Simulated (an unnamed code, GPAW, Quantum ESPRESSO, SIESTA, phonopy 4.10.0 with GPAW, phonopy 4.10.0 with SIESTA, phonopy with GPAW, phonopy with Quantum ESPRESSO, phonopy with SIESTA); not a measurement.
# ZrS2 (P-3m1): frozen phonons in the unit cell, part 2 of 2

Wanted: relaxed cell and Γ modes of ZrS2 (P-3m1), from more than one program.

Quantum ESPRESSO 7.5; DFT LDA, scalar-relativistic, plane waves, JTH PAW pseudopotentials (first level; the others are named where they enter).

So far, highest optical zone-centre mode (no LO-TO term) (cm⁻¹): step 5 (force constants by phonopy, Quantum ESPRESSO LDA (own cell)) 327.

### 8. Force constants by phonopy, GPAW LDA (own cell)

Level of this step: DFT LDA, scalar-relativistic, plane waves, GPAW PAW setups (phonopy 4.10.0 with GPAW).

Input file phonons.py:

```python
import numpy as np
import phonopy

ph = phonopy.load('phonopy_disp.yaml', produce_fc=False, is_nac=False)
f = np.load('forces.npy')
ph.forces = f - f.mean(axis=1, keepdims=True)
ph.produce_force_constants()
ph.symmetrize_force_constants()
ph.run_qpoints([[0, 0, 0]])
print('THz', np.round(ph.qpoints.frequencies[0], 3))
ph.set_irreps([0, 0, 0], degeneracy_tolerance=0.05)
ph.show_irreps()
```

On the command line:

```console
$ python phonons.py
```

Log:

```text
THz [-0.     0.     0.     4.817  4.817  7.667  7.667  9.64   9.75 ]

-------------------------------
  Irreducible representations
-------------------------------
q-point: [0. 0. 0.]
Point group: -3m
Point group at q-point: -3m

Original rotation matrices:

     1         2         3         4         5         6
 --------  --------  --------  --------  --------  --------
  1  0  0  -1  0  0   0 -1  0   0  1  0  -1  1  0   1 -1  0
  0  1  0   0 -1  0   1 -1  0  -1  1  0  -1  0  0   1  0  0
  0  0  1   0  0 -1   0  0  1   0  0 -1   0  0  1   0  0 -1

     7         8         9        10        11        12
 --------  --------  --------  --------  --------  --------
  0  1  0   0 -1  0   1 -1  0  -1  1  0  -1  0  0   1  0  0
  1  0  0  -1  0  0   0 -1  0   0  1  0  -1  1  0   1 -1  0
  0  0 -1   0  0  1   0  0 -1   0  0  1   0  0 -1   0  0  1

Transformation matrix:

 1.000  0.000  0.000
 0.000  1.000  0.000
 0.000  0.000  1.000

Rotation matrices after transformation matrix:

     E         i        C3        S6        C3        S6
 --------  --------  --------  --------  --------  --------
  1  0  0  -1  0  0   0 -1  0   0  1  0  -1  1  0   1 -1  0
  0  1  0   0 -1  0   1 -1  0  -1  1  0  -1  0  0   1  0  0
  0  0  1   0  0 -1   0  0  1   0  0 -1   0  0  1   0  0 -1

    C2'       sgd       C2'       sgd       C2'       sgd
 --------  --------  --------  --------  --------  --------
  0  1  0   0 -1  0   1 -1  0  -1  1  0  -1  0  0   1  0  0
  1  0  0  -1  0  0   0 -1  0   0  1  0  -1  1  0   1 -1  0
  0  0 -1   0  0  1   0  0 -1   0  0  1   0  0 -1   0  0  1

Character table:

  1 (  -0.000): Not found. Try adjusting tolerance value in IRREPS.
    ( 3,   0.0) ( 3, 180.0) ( 0,   0.0) ( 0,   0.0) ( 0,   0.0) ( 0,   0.0)
    ( 1, 180.0) ( 1,   0.0) ( 1, 180.0) ( 1,   0.0) ( 1, 180.0) ( 1,   0.0)

  4 (   4.817): Eu
    ( 2,   0.0) ( 2, 180.0) ( 1, 180.0) ( 1,   0.0) ( 1, 180.0) ( 1,   0.0)
    ( 0,   0.0) ( 0,   0.0) ( 0,   0.0) ( 0,   0.0) ( 0,   0.0) ( 0,   0.0)

  6 (   7.667): Eg
    ( 2,   0.0) ( 2,   0.0) ( 1, 180.0) ( 1, 180.0) ( 1, 180.0) ( 1, 180.0)
    ( 0,   0.0) ( 0,   0.0) ( 0,   0.0) ( 0,   0.0) ( 0,   0.0) ( 0,   0.0)

  8 (   9.640): A1g
    ( 1,   0.0) ( 1,   0.0) ( 1,   0.0) ( 1,   0.0) ( 1,   0.0) ( 1,   0.0)
    ( 1,   0.0) ( 1,   0.0) ( 1,   0.0) ( 1,   0.0) ( 1,   0.0) ( 1,   0.0)

  9 (   9.750): A2u
    ( 1,   0.0) ( 1, 180.0) ( 1,   0.0) ( 1, 180.0) ( 1,   0.0) ( 1, 180.0)
    ( 1, 180.0) ( 1,   0.0) ( 1, 180.0) ( 1,   0.0) ( 1, 180.0) ( 1,   0.0)
```

Worked out from the results:

```
highest optical zone-centre mode (no LO-TO term) : 325.2 cm⁻¹
lowest optical zone-centre mode                  : 160.7 cm⁻¹
```

No LO-TO term; unit eigenvectors of the mass-weighted matrix. The modes at Γ (shares of kinetic energy by element, %):

| mode | frequency (cm⁻¹) | Zr % | S % |
| --- | --- | --- | --- |
| 1 | 0.0 | 59 | 41 |
| 2 | 0.0 | 59 | 41 |
| 3 | 0.0 | 59 | 41 |
| 4 | 160.7 | 41 | 59 |
| 5 | 160.7 | 41 | 59 |
| 6 | 255.8 | 0 | 100 |
| 7 | 255.8 | 0 | 100 |
| 8 | 321.5 | 0 | 100 |
| 9 | 325.2 | 41 | 59 |

The highest optical mode goes from 326.6 cm⁻¹ in the first level to 325.2 cm⁻¹, in a cell 0.5 % smaller.

### 9. Side by side: Quantum ESPRESSO LDA JTH PAW 40 (own cell) and GPAW LDA 600 (own cell)

Modes are matched by rank at each shared wavevector, so modes of unlike symmetry can be paired where their order differs.

Numbers from this step:

- root-mean-square difference: 2.59 cm⁻¹
- largest difference: 4.37 cm⁻¹

Mode numbers are those of the first run; the acoustic modes at Γ are left out. Frequencies side by side, by row:

| q (reciprocal lattice) | mode | Quantum ESPRESSO LDA JTH PAW 40 (own cell) (cm⁻¹) | GPAW LDA 600 (own cell) (cm⁻¹) |
| --- | --- | --- | --- |
| 0 0 0 | 4 | 165 | 160.7 |
| 0 0 0 | 5 | 165 | 160.7 |
| 0 0 0 | 6 | 255.5 | 255.8 |
| 0 0 0 | 7 | 255.5 | 255.8 |
| 0 0 0 | 8 | 321.4 | 321.5 |
| 0 0 0 | 9 | 326.6 | 325.2 |

The largest difference on the solved modes is 4.4 cm⁻¹, 1.3 % of the first level's highest frequency, between 165 and 161 cm⁻¹ as paired by rank.

### 10. The level's own cell, SIESTA LDA DZP

A level has its own equilibrium cell, which is sought here; levels that aren't relaxed below take the first one's cell. Strictly confined atomic orbitals (DZP) keep the basis small; forces then carry an error of the basis and a ripple from the real-space grid.

This step: DFT LDA, numerical atomic orbitals (DZP), PseudoDojo norm-conserving pseudopotentials converted to PSML (SIESTA 5.4.2).

Input file relax.py:

```python
import os
import numpy as np
from ase.io import read, write
from ase.units import Rydberg
from ase.calculators.siesta import Siesta
from ase.calculators.siesta.parameters import Species
from ase.constraints import FixSymmetry
from ase.optimize import BFGS
from ase.filters import FrechetCellFilter

def calculator(label):
    return Siesta(label='siesta', directory=label, command='mpirun -n 4 siesta < PREFIX.fdf > PREFIX.out', xc='PW92', basis_set='DZP',
                  energy_shift=0.005 * Rydberg, mesh_cutoff=800 * Rydberg, spin='non-polarized', pseudo_path=os.path.abspath('pseudo'), symlink_pseudos=True,
                  species=[Species(symbol=e, basis_set='DZP', pseudopotential=e + '.psml') for e in ['Zr', 'S']],
                  fdf_arguments={'kgrid.MonkhorstPack': ['9 0 0 0.0', '0 9 0 0.0', '0 0 6 0.0'], 'SCF.DM.Tolerance': 1e-6, 'MaxSCFIterations': 200, 'SCF.MustConverge': True,
                                 'ElectronicTemperature': '0.01 eV', 'SCF.Mixer.Weight': 0.2, 'SCF.Mixer.History': 8, 'Diag.ParallelOverK': True,
                                 'Grid.CellSampling': ['0.5 0.5 0.0', '0.5 0.0 0.5', '0.0 0.5 0.5']})

atoms = read('POSCAR')
atoms.set_constraint(FixSymmetry(atoms, symprec=1e-3))
atoms.calc = calculator('relax')
opt = BFGS(FrechetCellFilter(atoms), trajectory='relax.traj')
if not opt.run(fmax=0.002, steps=80):
    raise RuntimeError('relaxation not converged')
print('cell', atoms.cell.cellpar().round(4), 'volume per atom', round(atoms.get_volume() / len(atoms), 4))
```

Input file POSCAR:

```
Zr S 
 1.0000000000000000
     3.5953342275424944    0.0000000000000000    0.0000000000000000
    -1.7976671137712472    3.1136507761475012    0.0000000000000000
     0.0000000000000000    0.0000000000000000    5.6517698999999988
 Zr  S  
   1   2
Direct
  0.0000000000000000  0.0000000000000000  0.0000000000000000
  0.6666666666666666  0.3333333333333333  0.7432491000000000
  0.3333333333333333  0.6666666666666666  0.2567509000000000
```

On the command line:

```console
$ python relax.py
```

Log:

```text
[clock times left out]
Step          Energy          fmax
BFGS:    0    -1984.779104        0.292171
BFGS:    1    -1984.781474        0.224382
BFGS:    2    -1984.784709        0.102427
[...]
BFGS:   11    -1984.790273        0.005220
BFGS:   12    -1984.790274        0.000307
cell [  3.5819   3.5819   5.5651  90.      90.     120.    ] volume per atom 20.6112
```

Hardware: 4 MPI ranks of Intel Xeon at 2.50GHz (Skylake/Cascade Lake), shared host.

The steps of the relaxation:

| step | energy less that of the first step (eV) | largest force (eV/Å) | volume (Å³) |
| --- | --- | --- | --- |
| 1 | 0.0000 | 0.2922 | 63.27 |
| 2 | -0.0024 | 0.2242 | 63.34 |
| 3 | -0.0056 | 0.0421 | 63.44 |
| 4 | -0.0061 | 0.0218 | 63.37 |
| 5 | -0.0088 | 0.0452 | 62.66 |
| 6 | -0.0095 | 0.0273 | 62.31 |
| 7 | -0.0098 | 0.0047 | 62.12 |
| 8 | -0.0100 | 0.0241 | 62.04 |
| 9 | -0.0105 | 0.0472 | 61.90 |
| 10 | -0.0109 | 0.0456 | 61.79 |
| 11 | -0.0111 | 0.0209 | 61.79 |
| 12 | -0.0112 | 0.0037 | 61.82 |
| 13 | -0.0112 | 0.0002 | 61.83 |

| conventional cell, symmetrised | before | after | change |
| --- | --- | --- | --- |
| a (Å) | 3.595 | 3.582 | -0.4 % |
| b (Å) | 3.595 | 3.582 | -0.4 % |
| c (Å) | 5.652 | 5.565 | -1.5 % |
| volume (Å³/atom) | 21.09 | 20.61 | -2.3 % |

The atoms that moved most (Å, as changes of fractional coordinates times the final cell):

| atom | dx | dy | dz | length |
| --- | --- | --- | --- | --- |
| S3 | 0.000 | 0.000 | 0.048 | 0.048 |
| S2 | 0.000 | 0.000 | -0.048 | 0.048 |

The relaxed structure:

```
CELL_PARAMETERS angstrom
3.58188 0.00000 0.00000
-1.79094 3.10200 0.00000
0.00000 0.00000 5.56507
ATOMIC_POSITIONS crystal
Zr 0.00000 0.00000 0.00000
S 0.66667 0.33333 0.73456
S 0.33333 0.66667 0.26544
```

Numbers from this step:

- volume per atom: 20.61 Å³

Its volume is 2.3 % below that of the first level.

### 11. Forces on displaced atoms, SIESTA LDA DZP (own cell)

Input file forces.py:

```python
import os
import numpy as np
from ase.io import read, write
from ase.units import Rydberg
from ase.calculators.siesta import Siesta
from ase.calculators.siesta.parameters import Species
from glob import glob

def calculator(label):
    return Siesta(label='siesta', directory=label, command='mpirun -n 4 siesta < PREFIX.fdf > PREFIX.out', xc='PW92', basis_set='DZP',
                  energy_shift=0.005 * Rydberg, mesh_cutoff=800 * Rydberg, spin='non-polarized', pseudo_path=os.path.abspath('pseudo'), symlink_pseudos=True,
                  species=[Species(symbol=e, basis_set='DZP', pseudopotential=e + '.psml') for e in ['Zr', 'S']],
                  fdf_arguments={'kgrid.MonkhorstPack': ['9 0 0 0.0', '0 9 0 0.0', '0 0 6 0.0'], 'SCF.DM.Tolerance': 1e-6, 'MaxSCFIterations': 200, 'SCF.MustConverge': True,
                                 'ElectronicTemperature': '0.01 eV', 'SCF.Mixer.Weight': 0.2, 'SCF.Mixer.History': 8, 'Diag.ParallelOverK': True,
                                 'Grid.CellSampling': ['0.5 0.5 0.0', '0.5 0.0 0.5', '0.0 0.5 0.5']})

forces = []
for name in sorted(glob('POSCAR-*')):
    atoms = read(name, format='vasp')
    atoms.calc = calculator(name.replace('POSCAR', 'disp'))
    forces.append(atoms.get_forces())
    print(name, 'energy', round(atoms.get_potential_energy(), 6), 'eV  largest force', round(float(abs(forces[-1]).max()), 5), 'eV/A', flush=True)
np.save('forces.npy', np.array(forces))
```

Input file POSCAR:

```
Zr S 
 1.0000000000000000
     3.5818839284018917    0.0000000000000000    0.0000000000000000
    -1.7909419892009457    3.1020024609694836    0.0000000000000000
     0.0000000000000000    0.0000000000000000    5.5650663999999992
 Zr  S  
   1   2
Direct
  0.0000000000000000  0.0000000000000000  0.0000000000000000
  0.6666666666666666  0.3333333333333334  0.7345555000000000
  0.3333333333333334  0.6666666666666667  0.2654445000000000
```

Input file displace.py:

```python
import phonopy
from phonopy.interface.calculator import read_crystal_structure, write_supercells_with_displacements

cell, info = read_crystal_structure('POSCAR', interface_mode='vasp')
ph = phonopy.Phonopy(cell, supercell_matrix=[1, 1, 1], primitive_matrix='P')
ph.generate_displacements(distance=0.02)
write_supercells_with_displacements('vasp', ph.supercell, ph.supercells_with_displacements)
ph.save('phonopy_disp.yaml')
print(len(ph.supercells_with_displacements), 'displaced supercells of', len(ph.supercell), 'atoms')
```

On the command line:

```console
$ python displace.py
$ python forces.py
```

Log:

```text
POSCAR-001 energy -1984.78796 eV  largest force 0.25346 eV/A
POSCAR-002 energy -1984.788543 eV  largest force 0.1737 eV/A
POSCAR-003 energy -1984.788589 eV  largest force 0.16957 eV/A
```

Numbers from this step:

```yaml
net_force_left_over_by_displaced_cell: 1.80e-4, 2.30e-4, 1.80e-4 eV/Å
```

The largest force components lie between 0.17 and 0.25 eV/Å.

### 12. Force constants by phonopy, SIESTA LDA DZP (own cell)

phonons.py is that of step 8.

On the command line:

```console
$ python phonons.py
```

Log:

```text
THz [-0.    -0.     0.     4.461  4.461  7.595  7.595  9.889  9.908]

-------------------------------
  Irreducible representations
-------------------------------
q-point: [0. 0. 0.]
Point group: -3m
Point group at q-point: -3m

Original rotation matrices:

     1         2         3         4         5         6
 --------  --------  --------  --------  --------  --------
  1  0  0  -1  0  0   0 -1  0   0  1  0  -1  1  0   1 -1  0
  0  1  0   0 -1  0   1 -1  0  -1  1  0  -1  0  0   1  0  0
  0  0  1   0  0 -1   0  0  1   0  0 -1   0  0  1   0  0 -1

     7         8         9        10        11        12
 --------  --------  --------  --------  --------  --------
[...]
Transformation matrix:

 1.000  0.000  0.000
 0.000  1.000  0.000
 0.000  0.000  1.000

Rotation matrices after transformation matrix:

     E         i        C3        S6        C3        S6
 --------  --------  --------  --------  --------  --------
[...]
C2'       sgd       C2'       sgd       C2'       sgd
 --------  --------  --------  --------  --------  --------
[...]
1  0  0  -1  0  0   0 -1  0   0  1  0  -1  1  0   1 -1  0
  0  0 -1   0  0  1   0  0 -1   0  0  1   0  0 -1   0  0  1

Character table:

  1 (  -0.000): Not found. Try adjusting tolerance value in IRREPS.
    ( 3,   0.0) ( 3, 180.0) ( 0,   0.0) ( 0,   0.0) ( 0,   0.0) ( 0,   0.0)
    ( 1, 180.0) ( 1,   0.0) ( 1, 180.0) ( 1,   0.0) ( 1, 180.0) ( 1,   0.0)

  4 (   4.461): Eu
    ( 2,   0.0) ( 2, 180.0) ( 1, 180.0) ( 1,   0.0) ( 1, 180.0) ( 1,   0.0)
[...]
6 (   7.595): Eg
[...]
8 (   9.889): Not found. Try adjusting tolerance value in IRREPS.
    ( 2,   0.0) ( 0,   0.0) ( 2,   0.0) ( 0,   0.0) ( 2,   0.0) ( 0,   0.0)
    ( 0,   0.0) ( 2,   0.0) ( 0,   0.0) ( 2,   0.0) ( 0,   0.0) ( 2,   0.0)
```

Numbers from this step:

```yaml
highest_optical_zone_centre_mode_no_lo_to_term: 330.5 cm⁻¹
lowest_optical_zone_centre_mode: 148.8 cm⁻¹
```

No LO-TO term; unit eigenvectors of the mass-weighted matrix. Modes at Γ, with each element's share of the kinetic energy:

| mode | frequency (cm⁻¹) | Zr % | S % |
| --- | --- | --- | --- |
| 1 | 0.0 | 59 | 41 |
| 2 | 0.0 | 59 | 41 |
| 3 | 0.0 | 59 | 41 |
| 4 | 148.8 | 41 | 59 |
| 5 | 148.8 | 41 | 59 |
| 6 | 253.3 | 0 | 100 |
| 7 | 253.3 | 0 | 100 |
| 8 | 329.9 | 41 | 59 |
| 9 | 330.5 | 0 | 100 |

The highest optical mode goes from 327 cm⁻¹ in the first level to 330 cm⁻¹, in a cell 2.3 % smaller, which alone would push it that way.

### 13. Side by side: Quantum ESPRESSO LDA JTH PAW 40 (own cell) and SIESTA LDA DZP (own cell)

Modes are paired by rank here, not by symmetry.

Worked out from the results:

| Quantity | Value |
| --- | --- |
| root-mean-square difference | 10.19 cm⁻¹ |
| largest difference | 16.23 cm⁻¹ |

Mode numbers are those of the first run; the acoustic modes at Γ are left out. Frequencies side by side, by row:

| q (reciprocal lattice) | mode | Quantum ESPRESSO LDA JTH PAW 40 (own cell) (cm⁻¹) | SIESTA LDA DZP (own cell) (cm⁻¹) |
| --- | --- | --- | --- |
| 0 0 0 | 4 | 165 | 148.8 |
| 0 0 0 | 5 | 165 | 148.8 |
| 0 0 0 | 6 | 255.5 | 253.3 |
| 0 0 0 | 7 | 255.5 | 253.3 |
| 0 0 0 | 8 | 321.4 | 329.9 |
| 0 0 0 | 9 | 326.6 | 330.5 |

The largest difference on the solved modes is 16.2 cm⁻¹, 5.0 % of the first level's highest frequency, between 165 and 149 cm⁻¹ as paired by rank.

### 14. All levels side by side

Results are set side by side.

Optical modes at the zone centre, no LO-TO term. Levels:

| level | volume (Å³/atom) | highest (cm⁻¹) | median (cm⁻¹) | lowest optical (cm⁻¹) | imaginary modes |
| --- | --- | --- | --- | --- | --- |
| Quantum ESPRESSO LDA JTH PAW 40 (own cell) | 21.09 | 326.6 | 255.5 | 165 | 0 |
| GPAW LDA 600 (own cell) | 20.99 | 325.2 | 255.8 | 160.7 | 0 |
| SIESTA LDA DZP (own cell) | 20.61 | 330.5 | 253.3 | 148.8 | 0 |

The highest mode spans 325.2 to 330.5 cm⁻¹ over the rows.

### 15. Summary of results

| Item | Value |
| --- | --- |
| space group after relaxation | P-3m1 |
| highest and lowest optical mode, Quantum ESPRESSO LDA JTH PAW 40 (own cell) | 327 and 165 cm⁻¹ |
| highest and lowest optical mode, GPAW LDA 600 (own cell) | 325 and 161 cm⁻¹ |
| highest and lowest optical mode, SIESTA LDA DZP (own cell) | 330 and 149 cm⁻¹ |
| highest optical zone-centre mode (no LO-TO term) (first level) | 326.6 cm⁻¹ |

In words: With Quantum ESPRESSO LDA the optical modes of ZrS2 at the zone centre run from 165 to 327 cm⁻¹, so it is stable at Γ. Without the LO-TO term the highest polar mode is the transverse one. Each in its own relaxed cell, GPAW LDA 600 misses Quantum ESPRESSO LDA JTH PAW 40 by 0.79 %, and SIESTA LDA DZP, the farthest, misses it by 3.1 % of its highest frequency (root mean square). GPAW LDA 600 (own cell) and SIESTA LDA DZP (own cell) stand 2.5 % apart by the same measure. Where modes are paired by rank, a crossing of modes can hide larger changes than these shares show. No row of the table has an imaginary mode at the zone centre; other wavevectors were not solved. No LO-TO term was added to the displaced-cell results, so polar modes near Γ lack their splitting. These are harmonic frequencies at zero temperature: anharmonic shifts and linewidths and thermal expansion are left out. The unnamed code's run uses PAW files made for PBE under another functional. The structure comes from a database and need not be the phase that is stable at ambient conditions.

[Host names and launcher messages were left out of these logs when they were recorded.]

[Logs are printed without paths, hosts, clocks, repeated set-up lines and the standing remarks that a program may print on its own settings, such as how far it seeks lower states.]

[Hosts, paths, dates, database ids (printed as entryN), source tags and the programs' standing remarks are cut or masked in the printed files.]
